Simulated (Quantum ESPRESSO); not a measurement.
**Collinear magnetic orders of NiPSe3 with Quantum ESPRESSO**

Wanted: the moments of NiPSe3 and the energy of each order that was tried.

Program: Quantum ESPRESSO 7.5. Level of theory: PBE with U = 6 eV on Ni d (ortho-atomic projectors); plane waves with GBRV 1.5 PBE potentials, no spin-orbit coupling. Results are calculated unless marked as measured.

## (1) The starting structure

The structure is monoclinic, space group C2/m (No. 12). Conventional cell: a = 6.160 Å, b = 10.677 Å, c = 6.932 Å, α = 90.00°, β = 107.18°, γ = 90.00°. Nearest to Ni lie 6 Se at 2.50 to 2.51 Å. Nearest to P lie 1 P at 2.24 Å and 3 Se at 2.25 Å. Nearest to Se lie 1 P at 2.25 Å and 2 Ni at 2.50 Å. Se has 1 P at 2.25 Å and 2 Ni at 2.50 to 2.51 Å nearest. Farther neighbours and most contacts between anions are not listed.

The cell comes from Materials Project 2023-11-01, a database of computed structures, and need not be the stable phase.

## (2) Run 1 (ferro ++)

The signs are those of the starting moments on the seeded atoms, the atoms that are given a moment.

pw.in reads:

```
&CONTROL
  calculation = 'scf'
  prefix = 'pwscf'
  outdir = './tmp'
  pseudo_dir = './pseudo'
  disk_io = 'nowf'
/
&SYSTEM
  ibrav = 0
  celldm(1) = 8
  nat = 10
  ntyp = 3
  ecutwfc = 40
  ecutrho = 280
  nbnd = 57
  occupations = 'smearing'
  smearing = 'fd'
  degauss = 0.00734986
  nspin = 2
  starting_magnetization(1) = 0.1111
  starting_magnetization(2) = 0
  starting_magnetization(3) = 0
/
&ELECTRONS
  conv_thr = 2d-08
  electron_maxstep = 150
  mixing_beta = 0.3
/
ATOMIC_SPECIES
Ni     58.6934 ni_pbe_v1.4.uspp.F.UPF
P      30.9738 p_pbe_v1.5.uspp.F.UPF
Se     78.9710 se_pbe_v1.uspp.F.UPF
CELL_PARAMETERS alat
   0.7275873130345   -1.2610132980997    0.0000000000000
   0.7275873130345    1.2610132980997    0.0000000000000
  -0.4836572129840    0.0000000000000    1.5644662278394
ATOMIC_POSITIONS crystal
Ni      0.3333510000    0.6666490000    0.0000000000
Ni      0.6666490000    0.3333510000    0.0000000000
P       0.9435870000    0.9435870000    0.8307960000
P       0.0564130000    0.0564130000    0.1692040000
Se      0.2815500000    0.2815500000    0.7688510000
Se      0.7184500000    0.7184500000    0.2311490000
Se      0.9227560000    0.5644540000    0.7689520000
Se      0.5644540000    0.9227560000    0.7689520000
Se      0.0772440000    0.4355460000    0.2310480000
Se      0.4355460000    0.0772440000    0.2310480000
K_POINTS automatic
6 6 4 0 0 0
HUBBARD {ortho-atomic}
U Ni-3d 6.0000
```

On the command line:

```bash
$ OMP_NUM_THREADS=1 mpirun -n 8 pw.x -nk 8 -in pw.in > pw.out
```

Log:

```text
Program PWSCF v.7.5 starts

     Message from routine setup:
     using ibrav=0 with symmetry is DISCOURAGED, use correct ibrav instead

     K-points division:     npool     =       8
     Subspace diagonalization in iterative solution of the eigenvalue problem:

     G-vector sticks info
     --------------------
     sticks:   dense  smooth     PW     G-vecs:    dense   smooth      PW
     Sum        2603    1503    451               116123    50317    8517

     Using Slab Decomposition

     bravais-lattice index     =            0
     lattice parameter (alat)  =       8.0000  a.u.
     unit-cell volume          =    1469.8429 (a.u.)^3
     number of atoms/cell      =           10
     number of atomic types    =            3
     number of electrons       =        82.00
     number of Kohn-Sham states=           57
     kinetic-energy cutoff     =      40.0000  Ry
     charge density cutoff     =     280.0000  Ry
     scf convergence threshold =      2.0E-08
     mixing beta               =       0.3000
     number of iterations used =            8  plain     mixing
     Exchange-correlation= SLA  PW   PBE  PBE
                           (   1   4   3   4   0   0   0)
     Hubbard projectors: ortho-atomic
     Hubbard parameters of DFT+U (Dudarev formulation) in eV:
     U(Ni-3d) =  6.0000

     Internal variables: lda_plus_u =T, lda_plus_u_kind = 0

     Internal variables: orbital_resolved =F, hub_pot_fix =F, apply_U = F

     celldm(1)=   8.000000  celldm(2)=   0.000000  celldm(3)=   0.000000
     celldm(4)=   0.000000  celldm(5)=   0.000000  celldm(6)=   0.000000

     crystal axes: (cart. coord. in units of alat)
               a(1) = (   0.727587  -1.261013   0.000000 )
               a(2) = (   0.727587   1.261013   0.000000 )
               a(3) = (  -0.483657   0.000000   1.564466 )

     reciprocal axes: (cart. coord. in units 2 pi/alat)
               b(1) = (  0.687203 -0.396507  0.212450 )
               b(2) = (  0.687203  0.396507  0.212450 )
               b(3) = ( -0.000000  0.000000  0.639196 )

     PseudoPot. # 1 for Ni read from file:
     ni_pbe_v1.4.uspp.F.UPF
     Pseudo is Ultrasoft + core correction, Zval = 18.0
     Generated by new atomic code, or converted to UPF format
     Using radial grid of  865 points,  6 beta functions with:
                l(1) =   0
                l(2) =   0
                l(3) =   1
                l(4) =   1
                l(5) =   2
                l(6) =   2
     Q(r) pseudized with 10 coefficients,  rinner =    0.980   0.980   0.980
                                                       0.980   0.980

     PseudoPot. # 2 for P  read from file:
     p_pbe_v1.5.uspp.F.UPF
     Pseudo is Ultrasoft + core correction, Zval =  5.0
     Generated by new atomic code, or converted to UPF format
     Using radial grid of  903 points,  6 beta functions with:
                l(1) =   0
                l(2) =   0
                l(3) =   1
                l(4) =   1
                l(5) =   2
                l(6) =   2
     Q(r) pseudized with  8 coefficients,  rinner =    1.300   1.300   1.300
                                                       1.300   1.300

     PseudoPot. # 3 for Se read from file:
     se_pbe_v1.uspp.F.UPF
     Pseudo is Ultrasoft + core correction, Zval =  6.0
     Generated by new atomic code, or converted to UPF format
     Using radial grid of  877 points,  6 beta functions with:
                l(1) =   0
                l(2) =   0
                l(3) =   1
                l(4) =   1
                l(5) =   2
                l(6) =   2
     Q(r) pseudized with  8 coefficients,  rinner =    1.300   1.300   1.300
                                                       1.300   1.300

     atomic species   valence    mass     pseudopotential
     Ni               18.00    58.69340     Ni( 1.00)
     P                 5.00    30.97380     P ( 1.00)
     Se                6.00    78.97100     Se( 1.00)

     Starting magnetic structure
     atomic species   magnetization
     Ni              0.111
     P               0.000
     Se              0.000

      4 Sym. Ops., with inversion, found

   Cartesian axes

     site n.     atom                  positions (alat units)
         1        Ni     tau(   1) = (   0.7275873   0.4202932   0.0000000  )
         2        Ni     tau(   2) = (   0.7275873  -0.4202932   0.0000000  )
         3        P      tau(   3) = (   0.9712634   0.0000000   1.2997523  )
         4        P      tau(   4) = (   0.0002540  -0.0000000   0.2647139  )
         5        Se     tau(   5) = (   0.0378441   0.0000000   1.2028414  )
         6        Se     tau(   6) = (   0.9336733   0.0000000   0.3616248  )
         7        Se     tau(   7) = (   0.7101659  -0.4518236   1.2029994  )
         8        Se     tau(   8) = (   0.7101659   0.4518236   1.2029994  )
         9        Se     tau(   9) = (   0.2613515   0.4518236   0.3614668  )
        10        Se     tau(  10) = (   0.2613515  -0.4518236   0.3614668  )

     number of k points=    47  Fermi-Dirac smearing, width (Ry)=  0.0073
                       cart. coord. in units 2pi/alat
        k(    1) = (   0.0000000   0.0000000   0.0000000), wk =   0.0069444
        k(    2) = (   0.0000000   0.0000000   0.1597989), wk =   0.0138889
        k(    3) = (   0.0000000   0.0000000  -0.3195978), wk =   0.0069444
        k(    4) = (   0.1145338   0.0660844   0.0354083), wk =   0.0277778
        k(    5) = (   0.1145338   0.0660844   0.1952072), wk =   0.0277778
        [... 42 further k-points ...]

     Dense  grid:   116123 G-vectors     FFT dimensions: (  64,  64,  72)

     Smooth grid:    50317 G-vectors     FFT dimensions: (  48,  48,  54)

     Check: negative core charge=   -0.000002
     Generating pointlists ...
     new r_m :   0.2437 (alat units)  1.9496 (a.u.) for type    1
     new r_m :   0.2184 (alat units)  1.7471 (a.u.) for type    2
     new r_m :   0.2189 (alat units)  1.7512 (a.u.) for type    3

     Initial potential from superposition of free atoms

     starting charge      77.9993, renormalised to      82.0000

     STARTING HUBBARD OCCUPATIONS:

     =================== HUBBARD OCCUPATIONS ===================
     ------------------------ ATOM    1 ------------------------
     Tr[ns(  1)] (up, down, total) =   5.00000  3.00000  8.00000
     Atomic magnetic moment for atom   1 =   2.00000
     [... lines left out ...]
     ------------------------ ATOM    2 ------------------------
     Tr[ns(  2)] (up, down, total) =   5.00000  3.00000  8.00000
     Atomic magnetic moment for atom   2 =   2.00000
     [... lines left out ...]
     Number of occupied Hubbard levels =   16.0000

     Atomic wfc used for Hubbard projectors are orthogonalized

     Starting wfcs are   58 randomized atomic wfcs

     Self-consistent Calculation

     iteration #  1     ecut=    40.00 Ry     beta= 0.30
     Davidson diagonalization with overlap
     ethr =  1.00E-02,  avg # of iterations =  4.5

     =================== HUBBARD OCCUPATIONS ===================
     ------------------------ ATOM    1 ------------------------
     Tr[ns(  1)] (up, down, total) =   4.39794  0.83979  5.23773
     Atomic magnetic moment for atom   1 =   3.55814
     [... lines left out ...]
     ------------------------ ATOM    2 ------------------------
     Tr[ns(  2)] (up, down, total) =   4.39794  0.83979  5.23773
     Atomic magnetic moment for atom   2 =   3.55814
     [... lines left out ...]
     Number of occupied Hubbard levels =   10.4755

     total energy              =    -969.87846578 Ry
     estimated scf accuracy    <      26.65961147 Ry

     total magnetization       =     7.43 Bohr mag/cell
     absolute magnetization    =     7.80 Bohr mag/cell

     iteration #  2     ecut=    40.00 Ry     beta= 0.30
     Davidson diagonalization with overlap
     ethr =  1.00E-02,  avg # of iterations =  3.0

     total energy              =    -977.32709811 Ry
     estimated scf accuracy    <      27.14737235 Ry

     total magnetization       =     0.40 Bohr mag/cell
     absolute magnetization    =     0.43 Bohr mag/cell

     iteration #  3     ecut=    40.00 Ry     beta= 0.30
     Davidson diagonalization with overlap
     ethr =  1.00E-02,  avg # of iterations =  2.0

     total energy              =    -978.06870938 Ry
     estimated scf accuracy    <       4.65332162 Ry

     total magnetization       =     2.28 Bohr mag/cell
     absolute magnetization    =     2.35 Bohr mag/cell

     [... further iterations left out ...]

     iteration # 17     ecut=    40.00 Ry     beta= 0.30
     Davidson diagonalization with overlap
     ethr =  7.95E-10,  avg # of iterations =  1.5

     total energy              =    -978.99880478 Ry
     estimated scf accuracy    <       0.00000019 Ry

     total magnetization       =     3.98 Bohr mag/cell
     absolute magnetization    =     4.14 Bohr mag/cell

     iteration # 18     ecut=    40.00 Ry     beta= 0.30
     Davidson diagonalization with overlap
     ethr =  2.28E-10,  avg # of iterations =  2.1

     total energy              =    -978.99880538 Ry
     estimated scf accuracy    <       0.00000013 Ry

     total magnetization       =     3.98 Bohr mag/cell
     absolute magnetization    =     4.14 Bohr mag/cell

     iteration # 19     ecut=    40.00 Ry     beta= 0.30
     Davidson diagonalization with overlap
     ethr =  1.54E-10,  avg # of iterations =  1.1

     total energy              =    -978.99880562 Ry
     estimated scf accuracy    <       0.00000004 Ry

     total magnetization       =     3.98 Bohr mag/cell
     absolute magnetization    =     4.14 Bohr mag/cell

     iteration # 20     ecut=    40.00 Ry     beta= 0.30
     Davidson diagonalization with overlap
     ethr =  4.30E-11,  avg # of iterations =  2.9

     Magnetic moment per site  (integrated on atomic sphere of radius R)
     atom   1 (R=0.244)  charge= 16.5420  magn=  1.4295
     atom   2 (R=0.244)  charge= 16.5420  magn=  1.4295
     atom   3 (R=0.218)  charge=  2.5202  magn=  0.0239
     atom   4 (R=0.218)  charge=  2.5202  magn=  0.0239
     atom   5 (R=0.219)  charge=  3.0024  magn=  0.0828
     atom   6 (R=0.219)  charge=  3.0024  magn=  0.0828
     atom   7 (R=0.219)  charge=  3.0015  magn=  0.0830
     atom   8 (R=0.219)  charge=  3.0015  magn=  0.0830
     atom   9 (R=0.219)  charge=  3.0015  magn=  0.0830
     atom  10 (R=0.219)  charge=  3.0015  magn=  0.0830

     End of self-consistent calculation

     =================== HUBBARD OCCUPATIONS ===================
     ------------------------ ATOM    1 ------------------------
     Tr[ns(  1)] (up, down, total) =   4.94184  3.52737  8.46920
     Atomic magnetic moment for atom   1 =   1.41447
     [... lines left out ...]
     ------------------------ ATOM    2 ------------------------
     Tr[ns(  2)] (up, down, total) =   4.94184  3.52737  8.46920
     Atomic magnetic moment for atom   2 =   1.41447
     [... lines left out ...]
     Number of occupied Hubbard levels =   16.9384

     [... lines left out ...]
     the Fermi energy is     7.2033 ev

!    total energy              =    -978.99880584 Ry
     estimated scf accuracy    <       0.00000001 Ry
     smearing contrib. (-TS)   =      -0.00064815 Ry
     internal energy E=F+TS    =    -978.99815768 Ry

     The total energy is F=E-TS. E is the sum of the following terms:
     one-electron contribution =    -802.67467936 Ry
     hartree contribution      =     433.52711596 Ry
     xc contribution           =    -261.38461623 Ry
     ewald contribution        =    -348.70158704 Ry
     Hubbard energy            =       0.23560900 Ry

     total magnetization       =     3.98 Bohr mag/cell
     absolute magnetization    =     4.14 Bohr mag/cell

     convergence has been achieved in  20 iterations

=------------------------------------------------------------------------------=
   JOB DONE.
=------------------------------------------------------------------------------=
```

Wall time 7.1 min (8 MPI ranks of Arm Neoverse N1, shared host); peak memory 2.2 GiB; 57 min of CPU time.

Spin moment in the atom's sphere by atom:

```
atom  spin moment in the atom's sphere (μB)
 Ni1                                   1.43
 Ni2                                   1.43
  P3                                   0.02
  P4                                   0.02
 Se5                                   0.08
 Se6                                   0.08
 Se7                                   0.08
 Se8                                   0.08
 Se9                                   0.08
Se10                                   0.08
```

Read from the output:

| Quantity | Value |
| --- | --- |
| smearing term TS | 0.008819 eV |
| magnetization | 3.984 μB |
| absolute magnetization | 4.135 μB |
| final state | ferromagnetic |

(Part 1 of 3 ends here.)

[Logs and program files are shortened in this print: banners, set-up blocks, solver, clock and traceback lines can be left out without a mark of their own.]

[Logs are printed without paths, hosts, clocks, repeated set-up lines and the standing remarks that a program may print on its own settings, such as how far it seeks lower states.]

[Hosts, paths, dates, database ids (printed as entryN), source tags and the programs' standing remarks are cut or masked in the printed files.]

[Where a cell is said to come from a database of computed structures, the database is the Materials Project.]
